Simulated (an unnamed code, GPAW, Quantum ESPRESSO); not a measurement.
# Bands by layer and vacuum level of monolayer GeSe, part 5 of 7

How far below the vacuum do the levels of monolayer GeSe lie, and where along the normal do they sit?

unnamed code, Quantum ESPRESSO 7.5 and GPAW 26.7.0; DFT, PBE, plane-wave PAW, default files, scalar-relativistic (the session's first sound run).

So far. Step 2 (The crystal that the slab is cut from): At this lattice the functional leaves a pressure of 3.2 GPa, which widens the bands against the functional's own equilibrium. Step 4 (Layer-resolved bands, DOS and potential): The largest force component on a free atom is 0.051 eV/Å, a little over the usual target of 0.03 eV/Å.

### 7. Projected DOS and spectra

Level of this step: DFT, PBE, plane waves, ultrasoft GBRV pseudopotentials, scalar-relativistic (Quantum ESPRESSO).

projwfc.x splits the states by atom and shell, which the spectra need, since each shell has its own cross section.

The input, projwfc.in:

```
&projwfc
  prefix = 'pes'
  outdir = './tmp'
  filpdos = 'pes'
  ngauss = 0
  degauss = 0.00882
  DeltaE = 0.05
  Emin = -30.31
  Emax = 11.69
/
```

Command:

```
$ OMP_NUM_THREADS=1 mpirun -n 4 projwfc.x -in projwfc.in > projwfc.out
```

The program printed:

```text
[banner, memory and clock lines left out]
Program PROJWFC v.7.5 starts

          URL

     ./tmp/pes.save/

     IMPORTANT: XC functional enforced from input :
     Exchange-correlation= PBE
                           (   1   4   3   4   0   0   0)
     Any further DFT definition will be discarded
     Please, verify this is what you really want

     negative rho (up, down):  3.749E-04 0.000E+00

     Gaussian broadening (read from input): ngauss,degauss=   0    0.008820

     Calling projwave ....
     one sub-group per band group will be used

     linear algebra parallelized on   4 procs

  Problem Sizes
  natomwfc =           26
  nx       =           13
  nbnd     =           28
  nkstot   =           20
  npwx     =         2164
  nkb      =           72

     Atomic states used for projection
     (read from pseudopotential files):

     state #   1: atom   1 (Ge ), wfc  1 (l=2 m= 1)
     state #   2: atom   1 (Ge ), wfc  1 (l=2 m= 2)
     state #   3: atom   1 (Ge ), wfc  1 (l=2 m= 3)
     state #   4: atom   1 (Ge ), wfc  1 (l=2 m= 4)
     state #   5: atom   1 (Ge ), wfc  1 (l=2 m= 5)
     state #   6: atom   1 (Ge ), wfc  2 (l=0 m= 1)
     state #   7: atom   1 (Ge ), wfc  3 (l=1 m= 1)
     state #   8: atom   1 (Ge ), wfc  3 (l=1 m= 2)
     state #   9: atom   1 (Ge ), wfc  3 (l=1 m= 3)
     state #  10: atom   2 (Se ), wfc  1 (l=0 m= 1)
     state #  11: atom   2 (Se ), wfc  2 (l=1 m= 1)
     state #  12: atom   2 (Se ), wfc  2 (l=1 m= 2)
     state #  13: atom   2 (Se ), wfc  2 (l=1 m= 3)
     state #  14: atom   3 (Se ), wfc  1 (l=0 m= 1)
     state #  15: atom   3 (Se ), wfc  2 (l=1 m= 1)
     state #  16: atom   3 (Se ), wfc  2 (l=1 m= 2)
     state #  17: atom   3 (Se ), wfc  2 (l=1 m= 3)
     state #  18: atom   4 (Ge ), wfc  1 (l=2 m= 1)
     state #  19: atom   4 (Ge ), wfc  1 (l=2 m= 2)
     state #  20: atom   4 (Ge ), wfc  1 (l=2 m= 3)
     state #  21: atom   4 (Ge ), wfc  1 (l=2 m= 4)
     state #  22: atom   4 (Ge ), wfc  1 (l=2 m= 5)
     state #  23: atom   4 (Ge ), wfc  2 (l=0 m= 1)
     state #  24: atom   4 (Ge ), wfc  3 (l=1 m= 1)
     state #  25: atom   4 (Ge ), wfc  3 (l=1 m= 2)
     state #  26: atom   4 (Ge ), wfc  3 (l=1 m= 3)

 k =   0.0000000000  0.0000000000  0.0000000000
==== e(   1) =   -25.39704 eV ====
     psi = 0.227*[#   1]+0.227*[#  18]+0.176*[#   4]+0.176*[#  21]+0.097*[#   3]
          +0.097*[#  20]
    |psi|^2 = 1.000
==== e(   2) =   -25.39056 eV ====
     psi = 0.396*[#   5]+0.396*[#  22]+0.104*[#   2]+0.104*[#  19]
    |psi|^2 = 1.000
==== e(   3) =   -25.38972 eV ====
     psi = 0.261*[#   4]+0.261*[#  21]+0.156*[#   1]+0.156*[#  18]+0.083*[#   3]
          +0.083*[#  20]
    |psi|^2 = 1.000
==== e(   4) =   -25.38830 eV ====
     psi = 0.346*[#   5]+0.346*[#  22]+0.154*[#   2]+0.154*[#  19]
    |psi|^2 = 1.000
==== e(   5) =   -25.37375 eV ====
     psi = 0.251*[#   4]+0.251*[#  21]+0.243*[#   1]+0.243*[#  18]+0.006*[#   3]
          +0.006*[#  20]
    |psi|^2 = 1.000
==== e(   6) =   -25.36639 eV ====
     psi = 0.318*[#   1]+0.318*[#  18]+0.181*[#   4]+0.181*[#  21]
    |psi|^2 = 1.000
==== e(   7) =   -25.36177 eV ====
     psi = 0.346*[#   2]+0.346*[#  19]+0.154*[#   5]+0.154*[#  22]
    |psi|^2 = 1.000
==== e(   8) =   -25.35839 eV ====
     psi = 0.396*[#   2]+0.396*[#  19]+0.104*[#   5]+0.104*[#  22]
    |psi|^2 = 1.000
==== e(   9) =   -25.35516 eV ====
     psi = 0.397*[#   3]+0.397*[#  20]+0.073*[#   4]+0.073*[#  21]+0.030*[#   1]
          +0.030*[#  18]
    |psi|^2 = 1.000
==== e(  10) =   -25.34958 eV ====
     psi = 0.416*[#   3]+0.416*[#  20]+0.058*[#   4]+0.058*[#  21]+0.026*[#   1]
          +0.026*[#  18]
    |psi|^2 = 1.000
==== e(  11) =   -15.07623 eV ====
     psi = 0.335*[#  10]+0.335*[#  14]+0.128*[#   6]+0.128*[#  23]+0.026*[#   7]
          +0.026*[#  24]+0.007*[#  11]+0.007*[#  15]+0.003*[#   9]+0.003*[#  26]

    |psi|^2 = 0.999
==== e(  12) =   -13.70287 eV ====
     psi = 0.420*[#  10]+0.420*[#  14]+0.033*[#   6]+0.033*[#  23]+0.032*[#   7]
          +0.032*[#  24]+0.011*[#   9]+0.011*[#  26]+0.001*[#  11]+0.001*[#  15]

    |psi|^2 = 0.998
==== e(  13) =    -8.29398 eV ====
     psi = 0.376*[#   6]+0.376*[#  23]+0.051*[#  11]+0.051*[#  15]+0.036*[#  10]
          +0.036*[#  14]+0.036*[#  13]+0.036*[#  17]
    |psi|^2 = 0.997
==== e(  14) =    -6.70118 eV ====
     psi = 0.226*[#   6]+0.226*[#  23]+0.140*[#  10]+0.140*[#  14]+0.108*[#  11]
          +0.108*[#  15]+0.015*[#   7]+0.015*[#  24]+0.006*[#  13]+0.006*[#  17]
          +0.004*[#   9]+0.004*[#  26]
    |psi|^2 = 0.997
==== e(  15) =    -4.94866 eV ====
     psi = 0.161*[#   7]+0.161*[#  24]+0.160*[#  11]+0.160*[#  15]+0.102*[#   6]
          +0.102*[#  23]+0.057*[#  13]+0.057*[#  17]+0.011*[#   9]+0.011*[#  26]
          +0.002*[#  10]+0.002*[#  14]
    |psi|^2 = 0.986
==== e(  16) =    -4.54854 eV ====
     psi = 0.276*[#  13]+0.276*[#  17]+0.165*[#   9]+0.165*[#  26]+0.034*[#  11]
          +0.034*[#  15]+0.010*[#   7]+0.010*[#  24]+0.010*[#   6]+0.010*[#  23]

    |psi|^2 = 0.994
[...]
psi = 0.339*[#  12]+0.339*[#  16]+0.158*[#   8]+0.158*[#  25]
[...]
psi = 0.315*[#  13]+0.315*[#  17]+0.111*[#   9]+0.111*[#  26]+0.034*[#   6]
          +0.034*[#  23]+0.021*[#  11]+0.021*[#  15]+0.016*[#   7]+0.016*[#  24]

[...]
psi = 0.398*[#  12]+0.398*[#  16]+0.099*[#   8]+0.099*[#  25]
[...]
psi = 0.404*[#  11]+0.404*[#  15]+0.061*[#   6]+0.061*[#  23]+0.012*[#   7]
          +0.012*[#  24]+0.009*[#   9]+0.009*[#  26]+0.008*[#  13]+0.008*[#  17]
          +0.002*[#  10]+0.002*[#  14]
[...]
psi = 0.432*[#   7]+0.432*[#  24]+0.029*[#  10]+0.029*[#  14]+0.008*[#   6]
          +0.008*[#  23]+0.007*[#  13]+0.007*[#  17]+0.004*[#  11]+0.004*[#  15]
          +0.003*[#   9]+0.003*[#  26]
[...]
psi = 0.167*[#   9]+0.167*[#  26]+0.087*[#  13]+0.087*[#  17]+0.005*[#   6]
          +0.006*[#  10]+0.006*[#  14]+0.005*[#  23]
[...]
psi = 0.313*[#   9]+0.313*[#  26]+0.097*[#  13]+0.097*[#  17]+0.009*[#  10]
          +0.009*[#  14]+0.005*[#   6]+0.005*[#  23]+0.005*[#   7]+0.005*[#  24]
          +0.002*[#  11]+0.002*[#  15]
[...]
+0.003*[#  15]
[...]
psi = 0.392*[#   8]+0.392*[#  25]+0.099*[#  12]+0.099*[#  16]
[...]
psi = 0.004*[#   7]+0.004*[#  24]
[...]
+0.002*[#  14]+0.002*[#   9]+0.002*[#  26]
[...]
+0.011*[#  14]+0.004*[#   6]+0.004*[#  23]+0.002*[#  13]+0.002*[#  17]

[...]
k =   0.0000000000  0.1453576865  0.0000000000
[...]
psi = 0.396*[#   5]+0.396*[#  22]+0.103*[#   2]+0.103*[#  19]
[...]
psi = 0.315*[#   1]+0.315*[#  18]+0.184*[#   4]+0.184*[#  21]
[...]
psi = 0.397*[#   2]+0.397*[#  19]+0.102*[#   5]+0.102*[#  22]
[...]
+0.027*[#  18]+0.002*[#   5]+0.002*[#  22]
[...]
+0.004*[#  12]+0.004*[#  16]+0.002*[#   9]+0.002*[#  26]
[...]
+0.002*[#  13]+0.002*[#  17]+0.001*[#  10]+0.001*[#  14]
[...]
+0.001*[#  10]+0.001*[#  14]+0.001*[#   7]+0.001*[#  24]
[...]
+0.009*[#  11]+0.009*[#  15]+0.003*[#  12]+0.003*[#  16]
[...]
+0.005*[#  24]+0.002*[#  13]+0.002*[#  17]
[...]
k =   0.1250000000  0.1453576865  0.0000000000
[...]
+0.006*[#  20]+0.001*[#   2]+0.001*[#  19]
[...]
+0.003*[#  18]+0.001*[#   3]+0.001*[#  20]
[...]
+0.002*[#  18]+0.002*[#   3]+0.002*[#  20]
[...]
+0.030*[#  18]+0.002*[#   2]+0.002*[#  19]
[...]
+0.004*[#   9]+0.004*[#  26]+0.002*[#   7]+0.002*[#  24]
[...]
+0.007*[#   9]+0.007*[#  26]+0.007*[#   7]+0.007*[#  24]
[...]
+0.005*[#   7]+0.005*[#  24]+0.004*[#   6]+0.004*[#  23]
[...]
+0.013*[#  10]+0.013*[#  14]+0.006*[#   7]+0.006*[#  24]
[...]
+0.006*[#   6]+0.006*[#  23]+0.004*[#   8]+0.004*[#  25]
[...]
+0.002*[#  25]+0.001*[#   9]+0.001*[#  26]
[...]
k =   0.1250000000  0.2907153729  0.0000000000
[...]
+0.005*[#  20]+0.004*[#   2]+0.004*[#  19]
[...]
+0.004*[#  19]+0.002*[#   3]+0.002*[#  20]
[...]
+0.006*[#  18]+0.004*[#   3]+0.004*[#  20]
[...]
+0.006*[#  18]+0.004*[#   3]+0.004*[#  20]
[...]
+0.017*[#  11]+0.017*[#  15]+0.008*[#  10]+0.008*[#  14]
[...]
+0.006*[#  10]+0.006*[#  14]+0.006*[#  11]+0.006*[#  15]
[...]
psi = 0.002*[#   9]+0.002*[#  26]
[...]
k =   0.1250000000 -0.4360730594  0.0000000000
[...]
+0.003*[#   8]+0.003*[#  25]+0.002*[#  11]+0.002*[#  15]
[...]
+0.003*[#   8]+0.003*[#  25]+0.002*[#  11]+0.002*[#  15]
[...]
k =   0.2500000000  0.0000000000  0.0000000000
[...]
+0.006*[#  11]+0.006*[#  15]+0.001*[#   9]+0.001*[#  26]
[...]
+0.002*[#   8]+0.002*[#  25]+0.001*[#   9]+0.001*[#  26]
[...]
+0.001*[#   7]+0.001*[#  24]+0.001*[#  13]+0.001*[#  17]
[...]
k =   0.2500000000  0.1453576865  0.0000000000
[...]
k =   0.2500000000  0.2907153729  0.0000000000
[...]
psi = 0.002*[#   9]+0.002*[#  26]+0.001*[#  11]+0.001*[#  15]
[...]
k =   0.2500000000 -0.4360730594  0.0000000000
[...]
k =   0.3750000000  0.0000000000  0.0000000000
[...]
psi = 0.002*[#   8]+0.002*[#  25]
[...]
k =   0.3750000000  0.1453576865  0.0000000000
[...]
psi = 0.001*[#   8]+0.001*[#  25]
[...]
k =   0.3750000000  0.2907153729  0.0000000000
[...]
+0.006*[#   8]+0.006*[#  25]+0.005*[#   9]+0.005*[#  26]
[...]
+0.006*[#   8]+0.006*[#  25]+0.003*[#  12]+0.003*[#  16]
[...]
k =   0.3750000000 -0.4360730594  0.0000000000
[...]
+0.059*[#  18]+0.007*[#   3]+0.007*[#  20]
[...]
+0.059*[#  18]+0.007*[#   3]+0.007*[#  20]
[...]
+0.002*[#  11]+0.002*[#  15]+0.001*[#  13]+0.001*[#  17]
[...]
+0.002*[#  11]+0.002*[#  15]+0.001*[#  13]+0.001*[#  17]
[...]
+0.004*[#  12]+0.004*[#  16]+0.003*[#  13]+0.003*[#  17]
[...]
+0.004*[#  12]+0.004*[#  16]+0.003*[#  13]+0.003*[#  17]
[...]
k =  -0.5000000000  0.0000000000  0.0000000000
[...]
+0.006*[#  20]
[...]
+0.006*[#  20]
[...]
+0.005*[#  18]+0.004*[#   4]+0.004*[#  21]
[...]
+0.005*[#  18]+0.004*[#   4]+0.004*[#  21]
[...]
+0.038*[#  18]+0.003*[#   5]+0.003*[#  22]
[...]
+0.038*[#  18]+0.003*[#   5]+0.003*[#  22]
[...]
+0.002*[#  11]+0.002*[#  15]
[...]
+0.002*[#  11]+0.002*[#  15]
[...]
+0.002*[#  13]+0.002*[#  17]
[...]
+0.002*[#  13]+0.002*[#  17]
[...]
+0.014*[#   9]+0.014*[#  26]
[...]
+0.014*[#   9]+0.014*[#  26]
[...]
+0.001*[#  23]
[...]
+0.001*[#  23]
[...]
+0.010*[#  14]
[...]
+0.010*[#  14]
[...]
+0.008*[#  11]+0.008*[#  15]+0.002*[#   7]+0.002*[#  24]
[...]
+0.008*[#  11]+0.008*[#  15]+0.002*[#   7]+0.002*[#  24]
[...]
+0.005*[#   8]+0.005*[#  25]
[...]
+0.005*[#   8]+0.005*[#  25]
[...]
+0.001*[#  16]
[...]
+0.008*[#   6]+0.008*[#  23]+0.005*[#  10]+0.005*[#  14]+0.001*[#  12]
          +0.001*[#  16]
[...]
psi = 0.003*[#   8]+0.003*[#  25]
[...]
psi = 0.003*[#   8]+0.003*[#  25]
[...]
k =  -0.5000000000  0.1453576865  0.0000000000
[...]
+0.018*[#  18]+0.013*[#   3]+0.013*[#  20]+0.005*[#   4]+0.005*[#  21]

[...]
psi = 0.378*[#   5]+0.378*[#  22]+0.085*[#   2]+0.085*[#  19]+0.018*[#   1]
          +0.018*[#  18]+0.013*[#   3]+0.013*[#  20]+0.005*[#   4]+0.005*[#  21]

    |psi|^2 = 1.000
==== e(   3) =   -25.38559 eV ====
     psi = 0.170*[#   1]+0.170*[#  18]+0.169*[#   4]+0.169*[#  21]+0.120*[#   3]
          +0.120*[#  20]+0.028*[#   2]+0.028*[#  19]+0.014*[#   5]+0.014*[#  22]

    |psi|^2 = 1.000
==== e(   4) =   -25.38559 eV ====
     psi = 0.170*[#   1]+0.170*[#  18]+0.169*[#   4]+0.169*[#  21]+0.120*[#   3]
          +0.120*[#  20]+0.028*[#   2]+0.028*[#  19]+0.014*[#   5]+0.014*[#  22]

    |psi|^2 = 1.000
==== e(   5) =   -25.36880 eV ====
     psi = 0.257*[#   1]+0.257*[#  18]+0.227*[#   4]+0.227*[#  21]+0.009*[#   2]
          +0.009*[#  19]+0.006*[#   3]+0.006*[#  20]
    |psi|^2 = 1.000
==== e(   6) =   -25.36880 eV ====
     psi = 0.257*[#   1]+0.257*[#  18]+0.227*[#   4]+0.227*[#  21]+0.009*[#   2]
          +0.009*[#  19]+0.006*[#   3]+0.006*[#  20]
    |psi|^2 = 1.000
==== e(   7) =   -25.36310 eV ====
     psi = 0.372*[#   2]+0.372*[#  19]+0.104*[#   5]+0.104*[#  22]+0.019*[#   1]
          +0.019*[#  18]+0.003*[#   4]+0.003*[#  21]+0.001*[#   3]+0.001*[#  20]

    |psi|^2 = 1.000
==== e(   8) =   -25.36310 eV ====
     psi = 0.372*[#   2]+0.372*[#  19]+0.104*[#   5]+0.104*[#  22]+0.019*[#   1]
          +0.019*[#  18]+0.003*[#   4]+0.003*[#  21]+0.001*[#   3]+0.001*[#  20]

    |psi|^2 = 1.000
==== e(   9) =   -25.34966 eV ====
     psi = 0.360*[#   3]+0.360*[#  20]+0.097*[#   4]+0.097*[#  21]+0.036*[#   1]
          +0.036*[#  18]+0.005*[#   2]+0.005*[#  19]+0.003*[#   5]+0.003*[#  22]

    |psi|^2 = 1.000
==== e(  10) =   -25.34966 eV ====
     psi = 0.360*[#   3]+0.360*[#  20
```

This step gave:

* gap from the DOS mesh: 1.144 eV
* share of occupied states in no projected shell: 0.0033 of the occupied states in the window

(Part 5 of 7 ends here.)

[Logs are printed without paths, hosts, clocks, repeated set-up lines and the standing remarks that a program may print on its own settings, such as how far it seeks lower states.]

[Hosts, paths, dates, database ids (printed as entryN), source tags and the programs' standing remarks are cut or masked in the printed files.]

[Maps of the electrostatic potential energy from the unnamed code leave out the sawtooth potential of an applied field or a dipole correction, so their vacuum need not be flat; work functions include it.]
